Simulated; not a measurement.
# H_Br (−1) in a 60-atom cell of Na3BrO (Pm-3m), part 2 of 2

One charge state (−1) of a hydrogen on a lattice site in Na3BrO (Pm-3m), run in a cell of 60 host atoms with 1 Br taken out and 1 H put in.

Plane-wave PAW DFT, PBEsol; relaxation and single points of a defect supercell at fixed charge in a uniform background.

So far: The structure; Relaxation, PBEsol.

### 3. Single point on the relaxed structure

Level of this step: plane-wave PAW DFT, PBEsol; single point of a charged defect supercell on the structure relaxed with PBEsol.

The relaxed structure is kept and the sampling changed to a 2×2×2 shifted mesh. This run also reports how far each state near the gap is spread, and the spin density at the nuclei.

The sampling is now a 2×2×2 shifted mesh.

Contents of qm1_M1.point/input.yaml:

```yaml
crystal:
  checkpoint: "../qm1_M1.relax.run"
  host: checkpoint
total_charge: -1
basis:
  ecutwfc: 420
  xc_grid: 2
hamiltonian:
  xc: pbesol
kpoints:
  mp_grid: { grid: [2, 2, 2], shift: [0.5, 0.5, 0.5] }
magnetization:
  spin_polarized: true
  initial_magnetization: 1
  spin_locking: { lock_magnetization: hard }
scf:
  occupations: { method: fermi_dirac, width: 0.01 }
  max_iter: 60
output:
  forces: true
  eigenvalues: true
  charged_corrections:
    epsilon: 3.26
    static_epsilon: 9.4
    defect_position: [0.666667, 0.666667, 0.5]
  eigenstates: { localisation: true }
  populations: true
  efg: {}
  band_densities: [{ bands: [v1, v1] }, { bands: [c1, c1] }]
  write_density: true
  write_potential: true
  volumetric_format: npy
checkpoint:
  read: "../qm1_M1.relax.run"
  write: "../qm1_M1.point.run"
  compress: false
  write_wavefunctions: false
  write_every: 100000
```

Started as:

```console
$ dft run input.yaml --threads 4 --pin off --max-ram 7536MiB --backend cpu --events-out ev --progress --plain --runs-dir out
```

Numbers of over 12 decimals in the logs are rounded to 6 here.

The program printed:

```text
[...]
crystal.checkpoint: the structure is that of <dir>, a `relax` run, at its step 4: its result, under pbesol at a charge of -1 e; 60 atoms read, 0 with a starting moment; crystal.structure_sha256 for this input is
[...]
Crystal: 60 atoms, lattice volume = 1124.429 Å³
Basis set: ecut = 420 eV, 22007 PW (Γ), exchange–correlation on 144×180×128 points (8 copies of the dense FFT grid, shifted against one another)
Bands: 298, of which v1, the nominal top of the filled ones, is band 238 counted from 1 (237 counted from 0)
Symmetry: 1 space group operations
[...]
k-points: 4 of 8 (time reversal used)
[...]
Stability of the state it starts from, as read at its close in the collinear treatment: not read negative (Ritz values of 1 − χ₀K, real part plus size of imaginary part, from 1.1 to 1.3, by its mixing steps under no symmetry); [...]
Starting moments: Σ|m| = 1 μB on 60 of 60 sites; this step starts from the density that it was given
[...]
iter 1 solved again at ethr=1.03e-6 eV; its pass at ethr=3.10e-3 eV (dr2=4.89e-3 eV) is discarded
[...]
SCF iter   9: F=-90021.391600 eV  HF=-90021.391600 eV  |F-HF|=2.18e-10  |Δ(HF+E_count)|=  2.47e-10  Δρ=2.09e-7 (↑2.09e-7 ↓1.91e-7)  dr2=1.32e-9  dr2_m=2.30e-10  M=1.000 μB ∫|m|=1.013 μB  ethr=2.37e-12  ⟨swp⟩=7.0  Hψ=10588  notcnv=0
SCF 1 converged in 9 iterations: F = -90021.391600 eV  dr2 = 1.32e-9
[...]
SCF converged after 9 iterations
[...]
Magnetization: 1.0000 μB (238.0000 up, 237.0000 down)
Absolute magnetization: 1.0141 μB (∫|ρ↑−ρ↓|, with the PAW one-centre terms)
[...]
Per-site moments (μB) at R_I (Å): [(0.00335029, 0.937466), (0.00282022, 0.937721), (0.00286707, 0.937199), [... 57 left out ...]
Free energy (F): -90021.391600 eV
[...]
Internal energy: -90021.391600 eV  (E = F + TS)
E sigma→0 (E₀):  -90021.391600 eV
Fermi energy:    5.968388 (↑ 6.256037, ↓ 4.599097) eV
[...]
--- Forces (eV/Å), atoms counted from 1 ---
  atom   1  Na     0.00292440     0.00222308    -0.01487482
  atom   2  Na     0.00440360    -0.00436327     0.00554560
  [... 21 atoms left out ...]
  atom  24  Na     0.02221587     0.00390323     0.00729719
  [... 7 atoms left out ...]
  atom  32  Na     0.00002654    -0.00137368    -0.02144811
  atom  33  Na    -0.00548088    -0.01352923    -0.01268401
  [... 13 atoms left out ...]
  atom  47  Na    -0.00172180     0.00969590     0.01419316
  atom  48  Na     0.00314141    -0.01685789     0.01984167
  [... 2 atoms left out ...]
  atom  51  Na     0.00652281    -0.01064385     0.01076399
  atom  52  Na     0.01959348    -0.00353956    -0.00801273
  atom  53  Na    -0.02619584    -0.00207784     0.00973992
  atom  54  Na    -0.01884826    -0.00909029    -0.00755128
  [... 2 atoms left out ...]
  atom  57  H     -0.00228273     0.00198750    -0.00015437
  [... 3 atoms left out ...]
  max |Σ_I F_I| component: 1.53e-5 eV/Å
--- PAW observables at the nuclei: V_zz in 10²¹ V/m², potentials from the cell's mean, atoms counted from 1 ---
  [... 46 lines on atoms farther from the defect left out ...]
  atom  24  Na V_zz =    -4.121735   η = 0.0359   by run symmetry: allowed
            electrostatic potential = -976.272507 V   contact ρ = 5877.112841 e/Å³   contact ρ_s (e/Å³): all electrons +0.165279, valence +0.160660
  [... 14 lines on atoms farther from the defect left out ...]
  atom  32  Na V_zz =    -4.124635   η = 0.0299   by run symmetry: allowed
[...]
atom  33  Na V_zz =    -4.115355   η = 0.0208   by run symmetry: allowed
[...]
atom  47  Na V_zz =    -4.145913   η = 0.0280   by run symmetry: allowed
[...]
atom  48  Na V_zz =    -4.110741   η = 0.0233   by run symmetry: allowed
[...]
atom  51  Na V_zz =    -4.182329   η = 0.0268   by run symmetry: allowed
[...]
atom  52  Na V_zz =    -4.125935   η = 0.0354   by run symmetry: allowed
[...]
atom  53  Na V_zz =    -4.127017   η = 0.0428   by run symmetry: allowed
[...]
atom  54  Na V_zz =    -4.125231   η = 0.0279   by run symmetry: allowed
[...]
atom  57  H  V_zz =    -0.002373   η = 0.5979   by run symmetry: allowed
[...]
--- Charged-cell corrections in eV (Makov–Payne, q = -1.000 e, ε = 3.260 of the electrons, 9.400 with the ions) ---
[...]
E_corr1          = +0.589695  (monopole, q²α_M/2εL)
  F Makov-Payne    = n/a  (the rows are of the electrons' constant alone; dft place-levels tells what screens the charge)
[...]
--- Band table (eV; the first three rows and the last of 8) ---
[...]
[... further k-points left out ...]
--- Löwdin populations: 60 sites ---
  site symbol       q [e]    m [muB]
     0     Na      8.3603     0.0236
     1     Na      8.3575     0.0198
  [... 21 atoms left out ...]
    23     Na      8.3568     0.0152
  [... 7 atoms left out ...]
    31     Na      8.3578     0.0158
    32     Na      8.3577     0.0149
  [... 13 atoms left out ...]
    46     Na      8.3574     0.0157
    47     Na      8.3579     0.0154
  [... 2 atoms left out ...]
    50     Na      8.3546     0.0132
    51     Na      8.3581     0.0159
    52     Na      8.3583     0.0165
    53     Na      8.3568     0.0145
  [... 2 atoms left out ...]
    56      H      1.5068     0.0230
  [... 3 atoms left out ...]
  spilling = 0.004616 (of n_electrons = 475.000000)
--- Band densities, each state counted as filled ---
  window                                       electrons  max residual (eV)  cut levels
  bands: [v1, v1]                    1.000000 + 1.000000             2.1e-4           0
  bands: [c1, c1]                    1.000000 + 1.000000             3.3e-4           0
```

The job ended after 2.5 min (4 threads of Intel Xeon 6975P-C (Granite Rapids), shared host; peak memory 6.2 GiB; 9.3 min of CPU time).

Under PBEsol at a 2×2×2 shifted mesh the largest force component on this structure is 0.03 eV/Å.

States next to the filling edge at the first k-point, on the run's own zero (eigenstates.tsv). The participation number counts the atoms that a state is spread over, of 60; bands count from 0.

```csv
spin,band,energy (eV),occupation,participation,largest share on,share
down,231,3.147,1.00,16.2,O15,0.10
down,232,3.151,1.00,11.6,O14,0.14
down,233,3.156,1.00,13.3,O28,0.13
down,234,3.211,1.00,14.0,O28,0.12
down,235,3.213,1.00,15.7,O28,0.10
down,236,3.271,1.00,8.8,H57,0.27
down,237,6.085,0.00,56.3,H57,0.03
down,238,6.556,0.00,50.1,H57,0.04
down,239,6.877,0.00,38.8,H57,0.07
down,240,7.323,0.00,30.0,H57,0.10
down,241,7.350,0.00,44.9,Br11,0.04
up,232,3.140,1.00,11.8,O14,0.14
up,233,3.145,1.00,13.9,O28,0.13
up,234,3.200,1.00,13.8,O28,0.12
up,235,3.204,1.00,16.0,O28,0.10
up,236,3.249,1.00,9.2,H57,0.25
up,237,6.015,1.00,56.2,H57,0.02
up,238,6.497,0.00,50.3,H57,0.04
up,239,6.817,0.00,39.8,H57,0.06
up,240,7.259,0.00,29.6,H57,0.10
up,241,7.278,0.00,45.3,Br11,0.04
up,242,7.539,0.00,32.6,H57,0.10
```

Löwdin populations of the atoms near the centre, and their excess over far atoms of the same element, which can also hold differences between inequivalent host sites (the log counts sites from 0):

```csv
atom,distance from the centre (Å),electrons,excess
H57,0.03,1.507,-
Na52,3.16,8.358,0.000
Na33,3.16,8.358,-0.001
Na32,3.16,8.358,-0.001
Na53,3.16,8.358,0.000
Na24,3.16,8.357,-0.002
Na54,3.17,8.357,-0.002
Na51,3.17,8.355,-0.004
```

The atoms' spheres hold 0.24 of the 1 μB, none over 0.03 μB.

Isotropic hyperfine couplings from the contact spin densities (Fermi contact term with core polarisation, no dipolar part), the largest:

```
atom  isotope  distance from the centre (Å)  contact spin density (e/Å³)  A (MHz)
Br12     79Br                          7.87                         2.47    411.5
Br26     79Br                          4.51                         2.45    408.3
Br11     79Br                          6.40                         2.41    401.6
Br25     79Br                          4.51                         2.41    401.1
Br10     79Br                          6.40                         2.39    397.5
Br27     79Br                          6.41                         2.36    392.9
Br40     79Br                          6.41                         2.15    358.7
Br41     79Br                          6.42                         2.13    354.3
Br55     79Br                          4.51                         1.89    315.4
Br56     79Br                          4.53                         1.87    311.9
```

Spin density in the bc plane at fractional x = 0.667, through the centre, with atoms of Na and Br and O and H within 0.45 Å of it.

Values in units of 1e-2 e/Å³, 13 rows by 16 columns, each cell a mean:
```
 0.1  0.0  0.2  0.1  0.0  0.1  0.1  0.0  0.1  0.0  0.1  0.1  0.0  0.1  0.0  0.1
 0.1  0.1  0.0  0.0  0.1  0.1  0.0  0.0  0.1  0.0  0.0  0.0  0.1  0.1  0.0  0.0
 0.1  0.1  0.1  0.1  0.1  0.0  0.4  0.1  0.1  0.1  0.1  0.1  0.1  0.0  0.3  0.1
 0.1  0.1  0.1  0.1  0.1  0.0  0.4 -0.1  0.1  0.1  0.1  0.1  0.1  0.0  0.2  0.2
 0.1  0.1  0.0  0.0  0.1  0.1  0.0  0.0  0.1  0.1  0.1  0.1  0.1  0.1  0.0  0.0
 0.1  0.0  0.2  0.1  0.0  0.1  0.0  0.0  0.1  0.1  0.4  0.3  0.1  0.1  0.0  0.1
 0.1  0.0  0.2  0.1  0.0  0.1  0.1  0.0  0.1  0.1  1.2  0.6  0.1  0.0  0.1  0.1
 0.1  0.0  0.1  0.1  0.1  0.1  0.0  0.0  0.1  0.1  0.2  0.2  0.1  0.1  0.0  0.1
 0.1  0.1  0.1  0.1  0.1  0.1  0.1  0.0  0.1  0.1  0.1  0.1  0.1  0.0  0.0  0.0
 0.1  0.2  0.2  0.2  0.1  0.0  0.6  0.0  0.1  0.1  0.1  0.1  0.1  0.0  0.3  0.3
 0.1  0.1  0.1  0.1  0.1  0.0  0.2  0.1  0.1  0.1  0.1  0.1  0.1  0.0  0.2  0.1
 0.1  0.0  0.1  0.0  0.1  0.1  0.0  0.0  0.1  0.0  0.0  0.0  0.1  0.1  0.0  0.0
 0.1  0.0  0.2  0.1  0.0  0.1  0.1  0.1  0.1  0.0  0.1  0.1  0.0  0.1  0.1  0.1
```
Columns run along b (12.8 Å), rows up along c (9.1 Å). Atoms in or near the plane, at fractional coordinates: Na at (0.42, 0.00), Br at (0.17, 0.00), O at (0.42, 0.25), Na at (0.42, 0.50), Br at (0.17, 0.50), O at (0.42, 0.75), Na at (0.92, 0.00), Br at (0.67, 0.00), O at (0.92, 0.25), Na at (0.91, 0.50), H at (0.67, 0.50), O at (0.92, 0.75).

Valence density in the bc plane at fractional x = 0.667, through the centre, with atoms of Na and Br and O and H within 0.45 Å of it. It is the smooth field of the valence electrons, not physical close to the nuclei.

Ten steps, logarithmic in the rise over the least value, from '0' (0 e/Å³) to '9' (18 e/Å³), each cell a mean:
```
001243343200048972001243343200048972
001234432100013430000234432100014420
000122221000001110000122221000001110
000001110000012321000001110000123321
100000000000135652100000000000135652
100000000000247763100000000000257763
100000000000246763100000000000246763
000000000000124432100000000000124432
000011211000011211000000000000012211
000123332100001210000000100000012210
001234343200026752000012210000037741
001343133210048983000013421000169972
001243343200037973000012321000058861
001234433100013531000001110000014420
000122221000001110000000000000011110
000001110000013321000000000000123321
100000000000135652100000000000136652
100000000000247763100000000000257763
100000000000246763100000000000246753
000000000000124432100000000000124432
000011211000011211000011211000011210
000123332100002210000123332100012210
001234343200026751001234343200036751
001342133200059983001343133210059972
```
Columns run along b (12.8 Å), rows up along c (9.1 Å). Atoms in or near the plane, at fractional coordinates: Na at (0.42, 0.00), Br at (0.17, 0.00), O at (0.42, 0.25), Na at (0.42, 0.50), Br at (0.17, 0.50), O at (0.42, 0.75), Na at (0.92, 0.00), Br at (0.67, 0.00), O at (0.92, 0.25), Na at (0.91, 0.50), H at (0.67, 0.50), O at (0.92, 0.75).

Electrostatic potential energy in the bc plane at fractional x = 0.667, through the centre, with atoms of Na and Br and O and H within 0.45 Å of it. With pseudopotentials it is smooth inside the atoms' cores, unlike the true potential.

Ten even steps from '0' (-66 eV) to '9' (9 eV), each cell a mean:
```
999830016999972148999830006999972148
999974358999987789999974358999987789
999998899999999999999998899999999999
999999999999999999999999999999999999
999999999999996579999999999999996579
999999999999973249999999999999973259
999999999999984359999999999999984369
999999999999998789999999999999998799
999999999999999999999999999999999999
999987679999999899999999999999998899
999851027999985368999999899999974479
999830005999971027999996389999850038
999840016999973048999997689999962158
999974358999997789999999999999987789
999998899999999999999999999999999999
999999999999999999999999999999999999
999999999999996579999999999999986579
999999999999973249999999999999973259
999999999999984359999999999999984369
999999999999998799999999999999998799
999999999999999999999999999999999999
999987679999998899999987679999998899
999851027999985368999851027999985468
999820005999961038999820005999960038
```
Columns run along b (12.8 Å; values clipped at the 3rd and 97th percentile), rows up along c (9.1 Å). Atoms in or near the plane, at fractional coordinates: Na at (0.42, 0.00), Br at (0.17, 0.00), O at (0.42, 0.25), Na at (0.42, 0.50), Br at (0.17, 0.50), O at (0.42, 0.75), Na at (0.92, 0.00), Br at (0.67, 0.00), O at (0.92, 0.25), Na at (0.91, 0.50), H at (0.67, 0.50), O at (0.92, 0.75).

From the caveats of place-levels on the PBEsol run of this state at a 2×2×2 shifted mesh, each cut to its opening words:

- charge −1 (1 μB): it parts from the run at its places by a charge that spreads by about 4.4 Å along one vector (1.6 Å or more is wide), by its potential at epsilon 3.26, taken [...]
- charge −1 (1 μB): a band-filling correction moves a carrier to the host's band edge, which changes its energy by -0.826 eV
- charge −1 (1 μB): its alignment with the host at atomic sites is doubtful: the mean over the far sites moves by -0.0788 eV from their farther parts to their nearer, more than [...]
- charge −1 (1 μB): its moments are held at its close (magnetization.spin_locking), by a field of 0.048 eV a Bohr magneton, and its energy and levels are of the state that this [...]

### 4. Results

| Property | Result |
| --- | --- |
| charge | −1 |
| total moment | 1.00 μB, locked in the input |
| energy gained in the first finished relaxation of this state as set up | 0.27 eV, from the randomly displaced start |
| largest displacement from the ideal sites | 0.06 Å |
| neighbours of H57 | Na 3.14, Na 3.14, Na 3.15, Na 3.16, Na 3.17, Na 3.17, Na 3.18, Na 3.18, Na 3.18, Na 3.19, Na 3.20, Na 3.20 Å |
| move of H57 off its site | 0.03 Å |
| states at the filling edge | highest filled above lowest empty |

In words: At charge −1 the cell relaxes by 0.27 eV from its start (a figure that depends in part on that start) in its first finished relaxation; after the last one (PBEsol) atoms stand up to 0.06 Å from the ideal sites. place-levels (PBEsol) holds charge −1 at 1 μB, and puts (0/−1) at 1.99 eV (with band filling) above the valence top, with a gap of 1.94 eV. The energy fell by 0.266 eV from the randomly displaced start; against the sites as typed, Na33 ends farthest off, by 0.06 Å, once the mean shift is taken out. Against a neutral run at the same places, place-levels reads the difference in charge as wide (4.39 Å where it is widest against the cell, wide from 1.57 Å); the carrier so read can be that of either run. Under PBEsol at a 2×2×2 shifted mesh, the highest filled level lies above the lowest empty one, over k-points or spin channels, under a smearing of 0.01 eV. Under PBEsol at a 2×2×2 shifted mesh, the place-levels run that reads this state adds a band-filling term of -0.83 eV, which it does where it finds carriers beyond a band edge of the host. Under PBEsol the spin or a carrier reads as spread out; as far as it is, those hyperfine couplings shrink as the cell grows and aren't those of a centre alone. What this leaves open: PBEsol makes the gap too small and tends to spread out bound carriers.

[Logs are printed without paths, hosts, clocks, repeated set-up lines and the standing remarks that a program may print on its own settings, such as how far it seeks lower states.]

[Hosts, paths, dates, database ids (printed as entryN), source tags and the programs' standing remarks are cut or masked in the printed files.]

[A defect's name tells the site on which it was built; relaxed atoms can leave that site.]

[For some hosts the program warned that the k-mesh of the response run may be too coarse for force constants and the static dielectric constant; such warnings are not shown here.]
